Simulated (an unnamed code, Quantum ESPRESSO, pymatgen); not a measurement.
# Which functional reproduces the cell of Na3AgO2?, part 2 of 2

The experiment: a structure determination of Na3AgO2 (doi:10.1002/zaac.19824850109, 1982; from the Crystallography Open Database) gives coordinates of symmetry Ibam and, in the standard setting, a = 5.4630 Å, b = 10.9260 Å, c = 5.9260 Å; the temperature isn't stated. Of 1 other database entry left by a screen for date, conditions and known doubts (one for each paper, copies merged, outliers from papers on other subjects dropped), 1 agrees within 0.3 % on the edges; its volume differs by -0.4 %. The paper may order the axes otherwise. The calculations give a static lattice, without the thermal and zero-point expansion that the measured cell holds, so a cell somewhat smaller than measured can be the better one. How near does each level of theory come, and at what cost?

Plane-wave DFT relaxations.

So far, conv a (Å): step 2 (PBEsol, the base run) 5.43.

## 3. PBEsol, fixed cell

Level of this step: DFT, PBEsol, plane waves, PAW files of the set soft_1, scalar-relativistic, no spin, ions relaxed in the starting cell, no thermal or zero-point expansion; PAW set soft_1 (unnamed code).

Holding the measured cell shows how hard the functional pushes on it, and relaxing the atoms shows whether the given positions are at rest.

Input file input.yaml:

```yaml
crystal:
  lattice:
    - [-2.7315, 5.463, 2.963]
    - [2.7315, -5.463, 2.963]
    - [2.7315, 5.463, -2.963]
  atoms:
    - { symbol: Na, position: [0.25, 0.75, 0.5] }
    - { symbol: Na, position: [0.75, 0.25, 0.5] }
    - { symbol: Na, position: [0.4905, 0.25, 0.2405] }
    - { symbol: Na, position: [0.0095, 0.25, 0.7595] }
    - { symbol: Na, position: [0.5095, 0.75, 0.7595] }
    - { symbol: Na, position: [0.9905, 0.75, 0.2405] }
    - { symbol: Ag, position: [0.0, 0.0, 0.0] }
    - { symbol: Ag, position: [0.5, 0.5, 0.0] }
    - { symbol: O, position: [0.1344, 0.2735, 0.4079] }
    - { symbol: O, position: [0.8656, 0.7265, 0.5921] }
    - { symbol: O, position: [0.3656, 0.7735, 0.1391] }
    - { symbol: O, position: [0.6344, 0.2265, 0.8609] }
kpoints:
  mp_grid: { grid: [7, 7, 7] }
scf:
  occupations: { method: fermi_dirac, width: 0.05 }
hamiltonian:
  xc: pbesol
  pseudopotentials: { kind: paw, paw: { folder: soft_1 }, xc_functional: pbe }
relax:
  f_tol: 0.01
  max_steps: 60
output:
  forces: true
  stress: true
```

Started as:

```bash
$ dft run input.yaml --threads 4 --pin off --max-ram 8192MiB --backend cpu --events-out ev --progress --plain --runs-dir out
```

Numbers of over 12 decimals in the logs are rounded to 6 here.

Output:

```text
[...]
- { symbol: Na, position: [0.510630, 0.75, 0.760630] }
    - { symbol: Na, position: [0.989370, 0.750000, 0.239370] }
    - { symbol: Ag, position: [0, 0, 0] }
    - { symbol: Ag, position: [0.500000, 0.500000, 0] }
    - { symbol: O, position: [0.134242, 0.270108, 0.404349] }
    - { symbol: O, position: [0.865758, 0.729892, 0.595651] }
    - { symbol: O, position: [0.365758, 0.770108, 0.135866] }
    - { symbol: O, position: [0.634242, 0.229892, 0.864134] }
[key lines of the parts left out:]
SCF converged after 2 iterations
Free energy (F): -26145.443343 eV
Fermi energy:    6.811495 eV
P = ⅓ Tr σ = -0.9099 GPa (-9.099 kbar)
```

Elapsed: 27 s, on 4 threads of Arm Neoverse V1, shared host; peak memory 0.95 GiB.

Fixed cell: the pressure is -0.9 GPa, so this level wants a smaller cell; atoms move by 0.019 Å at most.

## 4. LDA

The local density approximation comes next; it usually gives cells that are too small.

Edit input.yaml of step 3 so:

```diff
@@ -23,3 +23,3 @@
 hamiltonian:
-  xc: pbesol
+  xc: lda
   pseudopotentials: { kind: paw, paw: { folder: soft_1 }, xc_functional: pbe }
@@ -28,2 +28,3 @@
   max_steps: 60
+  cell: { stress_tol: 0.02 }
 output:
```

Output:

```text
[...]
Crystal: 12 atoms, lattice volume = 176.858 Å³
Basis set: ecut = 420 eV, 3447 PW (Γ)
Bands: 70, of which v1, the nominal top of the filled ones, is band 58 counted from 1 (57 counted from 0)
Symmetry: 8 space group operations
[...]
k-points: 64 of 343
[...]
- { symbol: Na, position: [0.010217, 0.250000, 0.760217] }
    - { symbol: Na, position: [0.510217, 0.75, 0.760217] }
    - { symbol: Na, position: [0.989783, 0.75, 0.239783] }
    - { symbol: Ag, position: [0, 0, 0] }
    - { symbol: Ag, position: [0.5, 0.5, 0] }
    - { symbol: O, position: [0.135001, 0.273500, 0.408501] }
    - { symbol: O, position: [0.864999, 0.726500, 0.591499] }
    - { symbol: O, position: [0.364999, 0.773500, 0.138499] }
    - { symbol: O, position: [0.635001, 0.226500, 0.861501] }
[key lines of the parts left out:]
SCF converged after 6 iterations
Free energy (F): -25939.964949 eV
Fermi energy:    7.508474 eV
P = ⅓ Tr σ = -0.0047 GPa (-0.047 kbar)
```

It took 69 s on 4 threads; peak memory 0.93 GiB.

Conventional cell: a = 5.3307 Å (-2.42 %), b = 10.6430 Å (-2.59 %), c = 5.7725 Å (-2.59 %); volume 13.646 Å³ an atom.

LDA: volume error -7.4 %, against -1.7 % for PBEsol; the edges move by 2.22 % at most.

## 5. PBEsol-D3(BJ)

Semilocal functionals miss long-range dispersion, so an attractive term is added, which should shrink the cell.

Edit input.yaml of step 4 so:

```diff
@@ -23,4 +23,5 @@
 hamiltonian:
-  xc: lda
+  xc: pbesol
   pseudopotentials: { kind: paw, paw: { folder: soft_1 }, xc_functional: pbe }
+  dispersion: d3bj
 relax:
```

Output:

```text
[...]
Crystal: 12 atoms, lattice volume = 176.858 Å³
Basis set: ecut = 420 eV, 3447 PW (Γ), exchange–correlation on 96×96×96 points (8 copies of the dense FFT grid, shifted against one another)
Bands: 70, of which v1, the nominal top of the filled ones, is band 58 counted from 1 (57 counted from 0)
Symmetry: 8 space group operations
[...]
k-points: 64 of 343
[...]
- { symbol: Na, position: [0.510443, 0.75, 0.760443] }
    - { symbol: Na, position: [0.989557, 0.750000, 0.239557] }
    - { symbol: Ag, position: [0, 0, 0] }
    - { symbol: Ag, position: [0.5, 0.5, 0] }
    - { symbol: O, position: [0.135360, 0.274877, 0.410237] }
    - { symbol: O, position: [0.864640, 0.725123, 0.589763] }
    - { symbol: O, position: [0.364640, 0.774877, 0.139517] }
    - { symbol: O, position: [0.635360, 0.225123, 0.860483] }
[key lines of the parts left out:]
SCF converged after 6 iterations
Free energy (F): -26148.479834 eV
Fermi energy:    7.648322 eV
P = ⅓ Tr σ = 0.0007 GPa (0.007 kbar)
```

The job ended after 75 s (4 threads; peak memory 0.96 GiB).

Conventional cell: a = 5.3426 Å (-2.20 %), b = 10.6800 Å (-2.25 %), c = 5.7945 Å (-2.22 %); volume 13.776 Å³ an atom.

PBEsol-D3(BJ): volume error -6.5 %, against -1.7 % for PBEsol; the edges move by 1.85 % at most.

## 6. All runs together

| run | Δa (%) | Δb (%) | Δc (%) | ΔV (%) | largest atom shift from the start (Å) | wall time |
| --- | --- | --- | --- | --- | --- | --- |
| PBEsol | -0.56 | -0.76 | -0.38 | -1.7 | 0.013 | 66 s |
| LDA | -2.42 | -2.59 | -2.59 | -7.4 | 0.008 | 69 s |
| PBEsol-D3(BJ) | -2.20 | -2.25 | -2.22 | -6.5 | 0.013 | 75 s |

Shifts are changes of fractional coordinates times the final cell. The unnamed code times are on 4 threads of Arm Neoverse V1, shared host.

## 7. Results

| Item | Value |
| --- | --- |
| measured volume | 14.738 Å³ an atom |
| range over the levels shown, base settings | -7.4 to -1.7 % |
| a, PBEsol | 5.4323 Å (measured 5.4630 Å) |
| b, PBEsol | 10.8427 Å (measured 10.9260 Å) |
| c, PBEsol | 5.9034 Å (measured 5.9260 Å) |

In words: Among the levels shown here at base settings, nearest the measured volume is PBEsol (-1.7 %) and furthest LDA (-7.4 %). Thermal and zero-point motion add to the measured volume, from a few tenths of a percent in stiff or open networks to a few percent in soft salts, soft metals and crystals of the lightest elements, and a static lattice lacks it, so the fair target lies somewhat below the measured value, by an amount that wasn't calculated. The other entries differ from the reference by up to 0.4 % in volume. The order among levels that lie close together is therefore not settled, and convergence was looked at for the base level at most. PBEsol adds 5.7 points of volume to LDA, and both lie below the measurement. Dispersion changes the volume by -4.8 points in PBEsol-D3(BJ). No denser mesh or higher cutoff was run at the base level, so convergence in that isn't shown. Among the unnamed-code levels shown, wall times run from 66 s (PBEsol) to 75 s (PBEsol-D3(BJ)); they depend on the number of relaxation steps and on a shared host as well as on the functional. The series held 3 more runs that this account leaves out, of which 2 didn't finish. A further level at base settings is among them, so «nearest», «furthest» and the ranges hold for the levels shown alone.

[Logs are printed without paths, hosts, clocks, repeated set-up lines and the standing remarks that a program may print on its own settings, such as how far it seeks lower states.]

[Hosts, paths, dates, database ids (printed as entryN), source tags and the programs' standing remarks are cut or masked in the printed files.]

[Quantum ESPRESSO's closing line is left out.]

[This study's Quantum ESPRESSO runs used version 7.5.]
